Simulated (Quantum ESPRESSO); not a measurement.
# Li2O (Fm-3m): zone-centre phonons, part 3 of 4

Aim: the zone-centre modes of Li2O (Fm-3m).

Quantum ESPRESSO 7.5; DFT LDA, scalar-relativistic, plane waves, GBRV ultrasoft pseudopotentials.

So far, pressure (GPa): step 2 (a probe with smearing) -6.11; step 3 (relaxing the cell and atoms) 0.00600; step 4 (ground state) -0.132; step 8 (ground state, volume × 0.94) 6.44.

## Step 9: Linear response at Γ, volume × 0.94

It starts from a fresh copy of the ground state of step 8.

File ph.in:

```
phonons
&inputph
   prefix = 'x'
   outdir = './tmp'
   fildyn = 's.dyn'
   tr2_ph = 1.0d-18
   epsil = .true.
/
0.000000000000 0.000000000000 0.000000000000
```

Run with:

```sh
> OMP_NUM_THREADS=1 mpirun -n 4 ph.x -nk 4 -in ph.in > ph.out
```

Output:

```text
[banners, grids, parts of the stress and lines that vanish by symmetry left out]
[banner, memory and clock lines left out]
Program PHONON v.7.5

     ./tmp/x.save/

     IMPORTANT: XC functional enforced from input :
     Exchange-correlation= PZ
                           (   1   1   0   0   0   0   0)
     Any further DFT definition will be discarded
     Please, verify this is what you really want

     G-vector sticks info

     Check: negative core charge=   -0.000001
     Reading collected, re-writing distributed wavefunctions in ./tmp/

     Number and degeneracy of irreps per q-point
       N         xq(1)         xq(2)         xq(3)   N irreps
       1   0.000000000   0.000000000   0.000000000       3
        3   3   3

     Calculation of q =    0.0000000   0.0000000   0.0000000

     phonons

     bravais-lattice index     =            2
     lattice parameter (alat)  =       8.3294  a.u.
     unit-cell volume          =     144.4719 (a.u.)^3
     number of atoms/cell      =            3
     number of atomic types    =            2
     kinetic-energy cut-off    =      55.0000  Ry
     charge density cut-off    =     440.0000  Ry
     convergence threshold     =      1.0E-18
     beta                      =       0.7000
     number of iterations used =            4
     Exchange-correlation= PZ
                           (   1   1   0   0   0   0   0)

     celldm(1)=    8.32941  celldm(2)=    0.00000  celldm(3)=    0.00000
     celldm(4)=    0.00000  celldm(5)=    0.00000  celldm(6)=    0.00000

     crystal axes: (cart. coord. in units of alat)
               a(1) = ( -0.5000  0.0000  0.5000 )
               a(2) = (  0.0000  0.5000  0.5000 )
               a(3) = ( -0.5000  0.5000  0.0000 )

     reciprocal axes: (cart. coord. in units 2 pi/alat)
               b(1) = ( -1.0000 -1.0000  1.0000 )
               b(2) = (  1.0000  1.0000  1.0000 )
               b(3) = ( -1.0000  1.0000 -1.0000 )

     Atoms inside the unit cell:

     Cartesian axes

     site n.  atom      mass           positions (alat units)
        1  Li      6.9400   tau(    1) = (   -0.75000    0.75000    0.75000  )
        2  Li      6.9400   tau(    2) = (   -0.25000    0.25000    0.25000  )
        3  O      15.9990   tau(    3) = (    0.00000    0.00000    0.00000  )

     Computing dynamical matrix for
                    q = (   0.0000000   0.0000000   0.0000000 )

     49 Sym.Ops. (with q -> -q+G )

     G cutoff =  773.2533  (  22419 G-vectors)     FFT grid: ( 40, 40, 40)
     G cutoff =  386.6267  (   7823 G-vectors)  smooth grid: ( 27, 27, 27)
     number of k points=    29
                       cart. coord. in units 2pi/alat
        k(    1) = (   0.0000000   0.0000000   0.0000000), wk =   0.0039062
        k(    2) = (  -0.1250000   0.1250000  -0.1250000), wk =   0.0312500
        k(    3) = (  -0.2500000   0.2500000  -0.2500000), wk =   0.0312500
        [... further k-points left out ...]

     PseudoPot. # 1 for Li read from file:
     ./pseudo/Li.upf
     Pseudo is Ultrasoft, Zval =  3.0
     Using radial grid of  751 points,  5 beta functions with:
                l(1) =   0
                l(2) =   0
                l(3) =   0
                l(4) =   1
                l(5) =   1
     Q(r) pseudized with 10 coefficients,  rinner =    1.150   1.150   1.150

     PseudoPot. # 2 for O  read from file:
     ./pseudo/O.upf
     Pseudo is Ultrasoft + core correction, Zval =  6.0
     Using radial grid of  737 points,  5 beta functions with:
                l(1) =   0
                l(2) =   0
                l(3) =   1
                l(4) =   1
                l(5) =   2
     Q(r) pseudized with  8 coefficients,  rinner =    0.900   0.900   0.900
                                                       0.900   0.900

     Mode symmetry, O_h (m-3m)  point group:

     Electric field:
     Dielectric constant
     Born effective charges as d Force / d E

     Atomic displacements:
     There are    3 irreducible representations

     Representation     1      3 modes -  To be done

     Representation     2      3 modes -  To be done

     Representation     3      3 modes -  To be done

     Alpha used in Ewald sum =   2.8000

     Electric Fields Calculation

      iter #   1   av.it.:   6.4
      thresh= 1.000E-02 alpha_mix =  0.700 |ddv_scf|^2 =  1.079E-08

      iter #   2   av.it.:  12.0
      thresh= 1.039E-05 alpha_mix =  0.700 |ddv_scf|^2 =  9.484E-11

      iter #   3   av.it.:  12.2
      thresh= 9.738E-07 alpha_mix =  0.700 |ddv_scf|^2 =  5.816E-12

      iter #   4   av.it.:  12.2
      thresh= 2.412E-07 alpha_mix =  0.700 |ddv_scf|^2 =  6.416E-14

      iter #   5   av.it.:  12.0
      thresh= 2.533E-08 alpha_mix =  0.700 |ddv_scf|^2 =  2.535E-17

      iter #   6   av.it.:  12.4
      thresh= 5.035E-10 alpha_mix =  0.700 |ddv_scf|^2 =  3.169E-19

     End of electric fields calculation

          Dielectric constant in cartesian axis

          (       2.901782898       0.000000000      -0.000000000 )
          (       0.000000000       2.901782898       0.000000000 )
          (      -0.000000000       0.000000000       2.901782898 )

          Effective charges (d Force / dE) in cartesian axis without acoustic sum rule applied (asr)

           atom    1  Li    Mean Z*:        0.87675
      Ex  (        0.87675       -0.00000       -0.00000 )
      Ey  (       -0.00000        0.87675        0.00000 )
      Ez  (       -0.00000        0.00000        0.87675 )
           atom    2  Li    Mean Z*:        0.87675
      Ex  (        0.87675       -0.00000        0.00000 )
      Ey  (       -0.00000        0.87675        0.00000 )
      Ez  (        0.00000        0.00000        0.87675 )
           atom    3  O     Mean Z*:       -1.75455
      Ex  (       -1.75455       -0.00000       -0.00000 )
      Ey  (       -0.00000       -1.75455        0.00000 )
      Ez  (       -0.00000        0.00000       -1.75455 )

          Effective charges Sum: Mean:       -0.00105
             -0.00105       -0.00000       -0.00000
             -0.00000       -0.00105        0.00000
             -0.00000        0.00000       -0.00105

          Effective charges (d Force / dE) in cartesian axis with asr applied:
           atom    1  Li    Mean Z*:        0.87710
      E*x (        0.87710        0.00000       -0.00000 )
      E*y (        0.00000        0.87710       -0.00000 )
      E*z (       -0.00000       -0.00000        0.87710 )
           atom    2  Li    Mean Z*:        0.87710
      E*x (        0.87710        0.00000        0.00000 )
      E*y (        0.00000        0.87710       -0.00000 )
      E*z (        0.00000       -0.00000        0.87710 )
           atom    3  O     Mean Z*:       -1.75420
      E*x (       -1.75420       -0.00000        0.00000 )
      E*y (       -0.00000       -1.75420        0.00000 )
      E*z (       -0.00000        0.00000       -1.75420 )

     Representation #   1 modes #   1   2   3

     Self-consistent Calculation

      iter #   1   av.it.:   6.7
      thresh= 1.000E-02 alpha_mix =  0.700 |ddv_scf|^2 =  1.564E-07

      iter #   2   av.it.:  12.1
      thresh= 3.954E-05 alpha_mix =  0.700 |ddv_scf|^2 =  4.541E-09

      iter #   3   av.it.:  12.5
      thresh= 6.738E-06 alpha_mix =  0.700 |ddv_scf|^2 =  1.207E-11

      iter #   4   av.it.:  12.5
      thresh= 3.474E-07 alpha_mix =  0.700 |ddv_scf|^2 =  2.098E-14

      iter #   5   av.it.:  12.3
      thresh= 1.448E-08 alpha_mix =  0.700 |ddv_scf|^2 =  2.748E-16

      iter #   6   av.it.:  12.4
      thresh= 1.658E-09 alpha_mix =  0.700 |ddv_scf|^2 =  3.066E-18

      iter #   7   av.it.:  12.8
      thresh= 1.751E-10 alpha_mix =  0.700 |ddv_scf|^2 =  1.056E-21

     End of self-consistent calculation

     Convergence has been achieved

     Representation #   2 modes #   4   5   6

     Self-consistent Calculation

      iter #   1   av.it.:   7.2
      thresh= 1.000E-02 alpha_mix =  0.700 |ddv_scf|^2 =  7.944E-07

[...]
End of self-consistent calculation

     Convergence has been achieved

     Representation #   3 modes #   7   8   9

     Self-consistent Calculation

      iter #   1   av.it.:   6.3
      thresh= 1.000E-02 alpha_mix =  0.700 |ddv_scf|^2 =  9.006E-08

      iter #   2   av.it.:  12.2
      thresh= 3.001E-05 alpha_mix =  0.700 |ddv_scf|^2 =  3.762E-09

      iter #   3   av.it.:  12.6
      thresh= 6.133E-06 alpha_mix =  0.700 |ddv_scf|^2 =  1.116E-11

      iter #   4   av.it.:  12.9
      thresh= 3.341E-07 alpha_mix =  0.700 |ddv_scf|^2 =  2.055E-13

      iter #   5   av.it.:  12.6
      thresh= 4.533E-08 alpha_mix =  0.700 |ddv_scf|^2 =  5.693E-16

      iter #   6   av.it.:  12.9
      thresh= 2.386E-09 alpha_mix =  0.700 |ddv_scf|^2 =  2.970E-18

      iter #   7   av.it.:  12.7
      thresh= 1.723E-10 alpha_mix =  0.700 |ddv_scf|^2 =  1.312E-19

     End of self-consistent calculation

     Convergence has been achieved

     Number of q in the star =    1
     List of q in the star:
          1   0.000000000   0.000000000   0.000000000

          Dielectric constant in cartesian axis

          (       2.901782898       0.000000000      -0.000000000 )
          (       0.000000000       2.901782898       0.000000000 )
          (      -0.000000000       0.000000000       2.901782898 )

          Effective charges (d Force / dE) in cartesian axis without acoustic sum rule applied (asr)

           atom    1  Li    Mean Z*:        0.87675
      Ex  (        0.87675       -0.00000       -0.00000 )
      Ey  (       -0.00000        0.87675        0.00000 )
      Ez  (       -0.00000        0.00000        0.87675 )
           atom    2  Li    Mean Z*:        0.87675
      Ex  (        0.87675       -0.00000        0.00000 )
      Ey  (       -0.00000        0.87675        0.00000 )
      Ez  (        0.00000        0.00000        0.87675 )
           atom    3  O     Mean Z*:       -1.75455
      Ex  (       -1.75455       -0.00000       -0.00000 )
      Ey  (       -0.00000       -1.75455        0.00000 )
      Ez  (       -0.00000        0.00000       -1.75455 )

          Effective charges Sum: Mean:       -0.00105
             -0.00105       -0.00000       -0.00000
             -0.00000       -0.00105        0.00000
             -0.00000        0.00000       -0.00105

          Effective charges (d Force / dE) in cartesian axis with asr applied:
           atom    1  Li    Mean Z*:        0.87710
      E*x (        0.87710        0.00000       -0.00000 )
      E*y (        0.00000        0.87710       -0.00000 )
      E*z (       -0.00000       -0.00000        0.87710 )
           atom    2  Li    Mean Z*:        0.87710
      E*x (        0.87710        0.00000        0.00000 )
      E*y (        0.00000        0.87710       -0.00000 )
      E*z (        0.00000       -0.00000        0.87710 )
           atom    3  O     Mean Z*:       -1.75420
      E*x (       -1.75420       -0.00000        0.00000 )
      E*y (       -0.00000       -1.75420        0.00000 )
      E*z (       -0.00000        0.00000       -1.75420 )

     Diagonalizing the dynamical matrix

     q = (    0.000000000   0.000000000   0.000000000 )

 **************************************************************************
     freq (    1) =      -0.647998 [THz] =     -21.614874 [cm-1]
     freq (    2) =      -0.647998 [THz] =     -21.614874 [cm-1]
     freq (    3) =      -0.647998 [THz] =     -21.614874 [cm-1]
     freq (    4) =      16.057043 [THz] =     535.605297 [cm-1]
     freq (    5) =      16.057043 [THz] =     535.605297 [cm-1]
     freq (    6) =      16.057043 [THz] =     535.605297 [cm-1]
     freq (    7) =      18.026453 [THz] =     601.297745 [cm-1]
     freq (    8) =      18.026453 [THz] =     601.297745 [cm-1]
     freq (    9) =      18.026453 [THz] =     601.297745 [cm-1]
 **************************************************************************

     Mode symmetry, O_h (m-3m)  point group:

     freq (   1-   3) =        -21.6  [cm-1]   --> T_1u G_15  G_4- I
     freq (   4-   6) =        535.6  [cm-1]   --> T_1u G_15  G_4- I
     freq (   7-   9) =        601.3  [cm-1]   --> T_2g G_25' G_5+ R
```

Elapsed: 32 s, on 4 MPI ranks of Intel Xeon at 2.60GHz (Ice Lake), shared host.

Numbers from this step:

```yaml
miss_of_the_charge_sum_rule: 0.001050 e
largest_acoustic_frequency_at_the_zone_centre_before_the_sum_rule: -21.61 cm⁻¹
highest_optical_zone_centre_mode_no_lo_to_term: 601.3 cm⁻¹
lowest_optical_zone_centre_mode: 535.6 cm⁻¹
mean_high_frequency_dielectric_constant: 2.902
largest_born_charge_in_size_third_of_the_trace: 1.755 e
```

Born charge (rows field, columns displacement), before the sum rule (e), principal values of the symmetric part by kind of site:

```csv
atom,atoms with these values,low,middle,high,mean
Li1,2,0.88,0.88,0.88,0.88
O3,1,-1.75,-1.75,-1.75,-1.75
```

In full for Li1:

```
0.88 0.00 0.00
0.00 0.88 0.00
0.00 0.00 0.88
```

High-frequency dielectric tensor:

```
2.90 0.00 0.00
0.00 2.90 0.00
0.00 0.00 2.90
```

The highest optical mode without the LO-TO term lies at 601.3 cm⁻¹, and the lowest at 535.6 cm⁻¹.

## Step 10: Ground state, volume × 0.97

File scf.in:

```
&control
   calculation = 'scf'
   prefix = 'x'
   outdir = './tmp'
   pseudo_dir = './pseudo'
   tprnfor = .true.
   tstress = .true.
/
&system
   ibrav = 2
   celldm(1) = 8.41709803
   nat = 3
   ntyp = 2
   ecutwfc = 55.0
   ecutrho = 440.0
   occupations = 'fixed'
   nbnd = 8
/
&electrons
   conv_thr = 1.0d-12
   mixing_beta = 0.7
   electron_maxstep = 100
/
ATOMIC_SPECIES
 Li      6.9400  Li.upf
 O      15.9990  O.upf
ATOMIC_POSITIONS crystal
 Li     0.750000000   0.750000000   0.750000000
 Li     0.250000000   0.250000000   0.250000000
 O      0.000000000   0.000000000   0.000000000
K_POINTS automatic
 8 8 8 0 0 0
```

Run with:

```sh
> OMP_NUM_THREADS=1 mpirun -n 4 pw.x -nk 4 -in scf.in > scf.out
```

Output:

```text
[banners, grids, parts of the stress and lines that vanish by symmetry left out]
[banner, memory and clock lines left out]
Program PWSCF v.7.5

[...]
kinetic-energy cutoff     =      55.0000  Ry
     charge density cutoff     =     440.0000  Ry
     scf convergence threshold =      1.0E-12
[...]
Exchange-correlation= SLA  PZ   NOGX NOGC
                           (   1   1   0   0   0   0   0)
[...]
48 Sym. Ops., with inversion, found
[...]
number of k points=    29
[...]
End of self-consistent calculation
[...]
highest occupied, lowest unoccupied level (ev):     3.1911    8.2018
!    total energy              =     -61.16508308 Ry
[...]
convergence has been achieved in  18 iterations
[...]
atom    1 type  1   force =     0.00000000    0.00000000    0.00000000
     atom    2 type  1   force =     0.00000000    0.00000000    0.00000000
     atom    3 type  2   force =     0.00000000    0.00000000   -0.00000000
     Total force =     0.000000     Total SCF correction =     0.000000
[...]
total   stress  (Ry/bohr**3)                   (kbar)     P=       29.08
[...]
XML data file, charge density, pseudopotentials, collected wavefunctions
```

Run time: 3.9 s. Hardware: 4 MPI ranks.

This step gave:

```
volume per atom   : 7.364 Å³
pressure          : 2.908 GPa
gap on the k-mesh : 5.011 eV
```

## Step 11: Zone-centre response, volume × 0.97

It starts from a fresh copy of the ground state of step 10.

ph.in is that of step 9.

Run with:

```sh
> OMP_NUM_THREADS=1 mpirun -n 4 ph.x -nk 4 -in ph.in > ph.out
```

Output:

```text
[banners, grids, parts of the stress and lines that vanish by symmetry left out]
[banner, memory and clock lines left out]
Program PHONON v.7.5

[...]
Exchange-correlation= PZ
                           (   1   1   0   0   0   0   0)
[...]
kinetic-energy cut-off    =      55.0000  Ry
     charge density cut-off    =     440.0000  Ry
     convergence threshold     =      1.0E-18
[...]
Exchange-correlation= PZ
                           (   1   1   0   0   0   0   0)
[...]
q = (   0.0000000   0.0000000   0.0000000 )
     49 Sym.Ops. (with q -> -q+G )
     G cutoff =  789.6192  (  23289 G-vectors)     FFT grid: ( 40, 40, 40)
     G cutoff =  394.8096  (   8099 G-vectors)  smooth grid: ( 30, 30, 30)
     number of k points=    29
[...]
Mode symmetry, O_h (m-3m)  point group:
[...]
Dielectric constant
[...]
End of electric fields calculation
          Dielectric constant in cartesian axis
[...]
Effective charges Sum: Mean:       -0.00096
[...]
Effective charges (d Force / dE) in cartesian axis with asr applied:
           atom    1  Li    Mean Z*:        0.88245
[...]
atom    2  Li    Mean Z*:        0.88245
[...]
atom    3  O     Mean Z*:       -1.76491
[...]
q = (    0.000000000   0.000000000   0.000000000 )
[...]
freq (    1) =      -0.594876 [THz] =     -19.842921 [cm-1]
     freq (    2) =      -0.594876 [THz] =     -19.842921 [cm-1]
     freq (    3) =      -0.594876 [THz] =     -19.842921 [cm-1]
     freq (    4) =      15.198071 [THz] =     506.953095 [cm-1]
     freq (    5) =      15.198071 [THz] =     506.953095 [cm-1]
     freq (    6) =      15.198071 [THz] =     506.953095 [cm-1]
     freq (    7) =      17.397876 [THz] =     580.330683 [cm-1]
     freq (    8) =      17.397876 [THz] =     580.330683 [cm-1]
     freq (    9) =      17.397876 [THz] =     580.330683 [cm-1]
[...]
Mode symmetry, O_h (m-3m)  point group:
     freq (   1-   3) =        -19.8  [cm-1]   --> T_1u G_15  G_4- I
     freq (   4-   6) =        507.0  [cm-1]   --> T_1u G_15  G_4- I
     freq (   7-   9) =        580.3  [cm-1]   --> T_2g G_25' G_5+ R
```

It took 35 s on 4 MPI ranks; 2.2 min of CPU time.

Numbers from this step:

```
miss of the charge sum rule                                       : 9.70e-4 e
largest acoustic frequency at the zone centre before the sum rule : -19.84 cm⁻¹
highest optical zone-centre mode (no LO-TO term)                  : 580.3 cm⁻¹
lowest optical zone-centre mode                                   : 506.9 cm⁻¹
mean high-frequency dielectric constant                           : 2.905
largest Born charge in size (third of the trace)                  : 1.765 e
```

Born charge (rows field, columns displacement), before the sum rule (e), principal values of the symmetric part by kind of site:

```csv
atom,atoms with these values,low,middle,high,mean
Li1,2,0.88,0.88,0.88,0.88
O3,1,-1.77,-1.77,-1.77,-1.77
```

In full for O3:

```
-1.77  0.00  0.00
 0.00 -1.77  0.00
 0.00  0.00 -1.77
```

The highest optical mode without the LO-TO term lies at 580.3 cm⁻¹, -21.0 from the run before, and the lowest at 506.9 cm⁻¹.

## Step 12: Self-consistent run for the response, volume × 1.03

Changes to scf.in since step 10:

```diff
@@ -10,3 +10,3 @@
    ibrav = 2
-   celldm(1) = 8.41709803
+   celldm(1) = 8.58718624
    nat = 3
```

Run with:

```sh
> OMP_NUM_THREADS=1 mpirun -n 4 pw.x -nk 4 -in scf.in > scf.out
```

Output:

```text
[banners, grids, parts of the stress and lines that vanish by symmetry left out]
[banner, memory and clock lines left out]
Program PWSCF v.7.5

[...]
kinetic-energy cutoff     =      55.0000  Ry
     charge density cutoff     =     440.0000  Ry
     scf convergence threshold =      1.0E-12
[...]
Exchange-correlation= SLA  PZ   NOGX NOGC
                           (   1   1   0   0   0   0   0)
[...]
48 Sym. Ops., with inversion, found
[...]
number of k points=    29
[...]
End of self-consistent calculation
[...]
highest occupied, lowest unoccupied level (ev):     2.7513    7.6565
!    total energy              =     -61.16514445 Ry
[...]
convergence has been achieved in  11 iterations
[...]
atom    1 type  1   force =    -0.00000000    0.00000000    0.00000000
     atom    2 type  1   force =     0.00000000   -0.00000000   -0.00000000
     atom    3 type  2   force =     0.00000000    0.00000000    0.00000000
     Total force =     0.000000     Total SCF correction =     0.000000
[...]
total   stress  (Ry/bohr**3)                   (kbar)     P=      -27.50
[...]
XML data file, charge density, pseudopotentials, collected wavefunctions
```

Elapsed: 3.1 s, on 4 MPI ranks.

Numbers from this step:

```
volume per atom   : 7.819 Å³
pressure          : -2.75 GPa
gap on the k-mesh : 4.905 eV
```

(Part 3 of 4 ends here.)

[Host names and launcher messages were left out of these logs when they were recorded.]

[Logs are printed without paths, hosts, clocks, repeated set-up lines and the standing remarks that a program may print on its own settings, such as how far it seeks lower states.]

[Hosts, paths, dates, database ids (printed as entryN), source tags and the programs' standing remarks are cut or masked in the printed files.]
